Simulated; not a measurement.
# One crystal, many levels of theory: MgI2 (layers cut from the bulk crystal), part 2 of 2

What gap does each level of theory give for MgI2 (layers cut from the bulk crystal), and in what time?

Density functionals, hybrids and G0W0, plane waves, PAW. Known limits of the many-body steps: finite bands, screening cutoff and k mesh; no spin-orbit coupling in G0W0; screening cutoff under 40 eV in some runs.

So far. Step 3 (PBE+SOC on the 6×6×1 mesh): Over mesh and listed points the gap is 3.242 eV, from k = Γ to k = (0.500, 0.000, 0.000). The least direct gap found is 3.599 eV, at k = Γ. PBE+SOC against PBE: 3.242 − 3.597 = −0.355 eV, with the same mesh, set of files (read in its fully relativistic form for the spin-orbit run) and cutoff, and both edges at the same k points.

## Step 5: G0W0@PBE, 6×6×1 mesh, 766 empty bands, screening to 65 eV, PAW set soft_1 files

G0W0 replaces the xc potential by a self-energy built once from the orbitals of the start. Levels are corrected in the window of bands that the input names, at points of the mesh.

This step: G0W0 on PBE, plane waves, PAW; PAW set soft_1.

input.yaml reads:

```yaml
crystal:
  lattice:
    - [4.1296737087, 0.0, 0.0]
    - [-2.0648368543, 3.576402341, 0.0]
    - [0.0, 0.0, 43.6]
  atoms:
    - { symbol: I, position: [0.6666666667, 0.3333333333, 0.3829701957] }
    - { symbol: Mg, position: [0.0, 0.0, 0.421527199] }
    - { symbol: I, position: [0.3333333333, 0.6666666667, 0.4599921761] }
    - { symbol: I, position: [0.6666666667, 0.3333333333, 0.5400078239] }
    - { symbol: Mg, position: [0.0, 0.0, 0.578472801] }
    - { symbol: I, position: [0.3333333333, 0.6666666667, 0.6170298043] }
  periodic: [true, true, false]
kpoints:
  mp_grid: { grid: [6, 6, 1] }
hamiltonian:
  xc: pbe
  pseudopotentials: { kind: paw, paw: { folder: soft_1 } }
scf:
  occupations: { method: fixed }
  convergence: { dr2_threshold: 1.0e-10 }
gw:
  n_empty_bands: 766
  ecut_chi: 65.0
  qp_bands: [v2, c2]
  qp_kpoints: band_edges
  screening: { model: contour_deformation }
```

Started as:

```console
$ dft run input.yaml --threads 3 --pin off --max-ram 92160MiB --backend cuda --events-out ev --progress --plain --runs-dir out --devices 1 --max-vram 13GiB
```

Numbers of over 12 decimals in the logs are rounded to 6 here.

The program printed:

```text
GPUs: using 1 of 1 available (devices: 1).
[...]
GPU FFT provider: cuFFT
GPU libraries: cuBLAS 13.8.2, cuFFT 12.4.0, cuSOLVER 12.3.4
Crystal: 6 atoms, lattice volume = 643.945 Å³
Basis set: ecut = 420 eV, 12409 PW (Γ)
Bands: 53, of which v1, the nominal top of the filled ones, is band 44 counted from 1 (43 counted from 0)
Symmetry: 12 space group operations
[...]
k-points: 7 of 36
[...]
1    46     -1.5078    -7.2952    -3.3491   -11.5844  0.8156    -0.5567    -0.5678  root
[...]
6    43     -6.9957   -17.2148     1.8025   -14.2321  0.7904    -8.1978    -8.1760  root
     6    44     -6.9957   -17.2148     1.8025   -14.2321  0.7904    -8.1978    -8.1760  root
     6    45     -2.1847    -6.5418    -3.2199   -10.5906  0.8158    -1.3477    -1.3557  root
     6    46     -1.6992    -7.2585    -3.3645   -11.5829  0.8092    -0.7274    -0.7394  root
[key lines of the parts left out:]
SCF converged after 11 iterations
Free energy (F): -33905.987043 eV
Fermi energy:    -6.331037 eV
```

Wall time 78 s (1 × NVIDIA H100 80GB HBM3 (shared by 6 runs) with 3 threads of AMD EPYC 7R13 (Zen 3), shared host); peak memory 3.1 GiB.

Numbers from this step:

```yaml
bands_summed: 810
plane_waves_in_the_screening_matrix: 783
g0w0_gap_over_the_corrected_points: 5.487 eV
k_of_the_valence_top: 0, 0, 0
k_of_the_conduction_bottom: 0, -0.5, 0
starting_gap_on_the_mesh: 3.597 eV
z_at_the_valence_top: 0.7972
z_at_the_conduction_bottom: 0.8191
least_direct_g0w0_gap_over_the_corrected_points: 5.861 eV
```

Over 6 of 7 irreducible mesh points the G0W0 gap is 5.487 eV, from k = Γ to k = (0.000, -0.500, 0.000). The PBE gap of this run on the mesh is 3.597 eV. The two states that bound the G0W0 gap lie that far apart at the start, so the correction of the gap is 5.487 − 3.597 = +1.890 eV.

## Step 6: The ladder

Each gap is the least one over the points named; times are wall times on shared hosts, not benchmarks. A G0W0 time includes the run's own self-consistent start. Runs with listed points see these and the mesh alone, so an edge that moves elsewhere is missed. Rows marked * are further runs, not shown as steps, whose inputs differ from the G0W0 step on the same start in the columns given; solver thresholds can differ too. Symmetry makes (0.500, 0.000, 0.000) and (0.000, -0.500, 0.000) one point.

```
    level   mesh       files, cutoff  bands summed, screening                          points  gap (eV)  valence top       conduction bottom  least direct gap (eV)   time
      PBE  6×6×1  soft_1 PAW, 420 eV                        -                   mesh and path     3.597            Γ   (0.500, 0.000, 0.000)                  3.952   10 s
  PBE+SOC  6×6×1  soft_1 PAW, 420 eV                        -          mesh and listed points     3.242            Γ   (0.500, 0.000, 0.000)                  3.599  6.9 s
    HSE06  6×6×1  soft_1 PAW, 420 eV                        -          mesh and listed points     4.554            Γ   (0.500, 0.000, 0.000)                  4.975   39 s
G0W0@PBE*  6×6×1  soft_1 PAW, 420 eV               359, 36 eV  6 of 7 irreducible mesh points     5.361            Γ  (0.000, -0.500, 0.000)                  5.682   22 s
 G0W0@PBE  6×6×1  soft_1 PAW, 420 eV               810, 65 eV  6 of 7 irreducible mesh points     5.487            Γ  (0.000, -0.500, 0.000)                  5.861   78 s
```

## Step 7: Results

| Property | Result |
| --- | --- |
| PBE, over mesh and path | 3.597 eV |
| PBE+SOC, over mesh and listed points | 3.242 eV |
| HSE06, over mesh and listed points | 4.554 eV |
| G0W0@PBE (810 bands, 6×6×1), over 6 of 7 irreducible mesh points | 5.487 eV |
| known limits | finite bands, screening cutoff and k mesh; no spin-orbit coupling in G0W0; screening cutoff under 40 eV in some runs |

The rows run from 3.242 eV (PBE+SOC) to 5.487 eV (G0W0@PBE (810 bands, 6×6×1)). They differ in bands and screening cutoff of G0W0 and the points over which the gap was sought as well as in level, so only pairs that share these are like for like. PBE+SOC against PBE: 3.242 − 3.597 = −0.355 eV, with the same mesh, set of files (read in its fully relativistic form for the spin-orbit run) and cutoff, and both edges at the same k points. The spin-orbit run sees mesh and listed points alone, so its gap is an upper bound: the coupling can move an edge off these points, and the change over the zone, its sign included where it is small, is not known. HSE06 against PBE: 4.554 − 3.597 = +0.957 eV, with the same mesh, files and cutoff, and both edges at the same k points. G0W0@PBE (810 bands, 6×6×1) moves the gap of its own start on the mesh by 5.487 − 3.597 = +1.890 eV, between the same two levels. Both edges that PBE shows over mesh and path lie at k points where levels were corrected. Levels at other points were not corrected, so a lower G0W0 gap elsewhere in the zone is not ruled out. What spin-orbit coupling does to the G0W0 levels was not computed, so no sum with the G0W0 gap is formed. For G0W0@PBE: from 359 bands and 36 eV to 810 bands and 65 eV the gap moves by 5.487 − 5.361 = +0.126 eV; bands and screening cutoff rise together, so their parts are not told apart. Two runs can't test a law of convergence, so the limit is not known. The G0W0 runs are scalar-relativistic. No pair of G0W0 runs that differ in the mesh alone is shown (6×6×1 is a supercell whose nearest images lie 25 Å apart), so the error from the mesh is not known here. G0W0 is shown with one set of atomic data (soft_1 PAW), so the error from the files is not known here. A screening cutoff under 40 eV is crude: G0W0@PBE with 359 bands at 36 eV.

[Paths, hosts, dates, memory and timing lines, banners, echoed tables and standing remarks are left out of the program output.]

[Logs are printed without paths, hosts, clocks, repeated set-up lines and the standing remarks that a program may print on its own settings, such as how far it seeks lower states.]

[Runs of the session that timed out or met a known fault of the program may be left out.]

[Cells called generated may have been cut or substituted from an entry of the Crystallography Open Database or the Materials Project.]

[Hosts, paths, dates, database ids (printed as entryN), source tags and the programs' standing remarks are cut or masked in the printed files.]
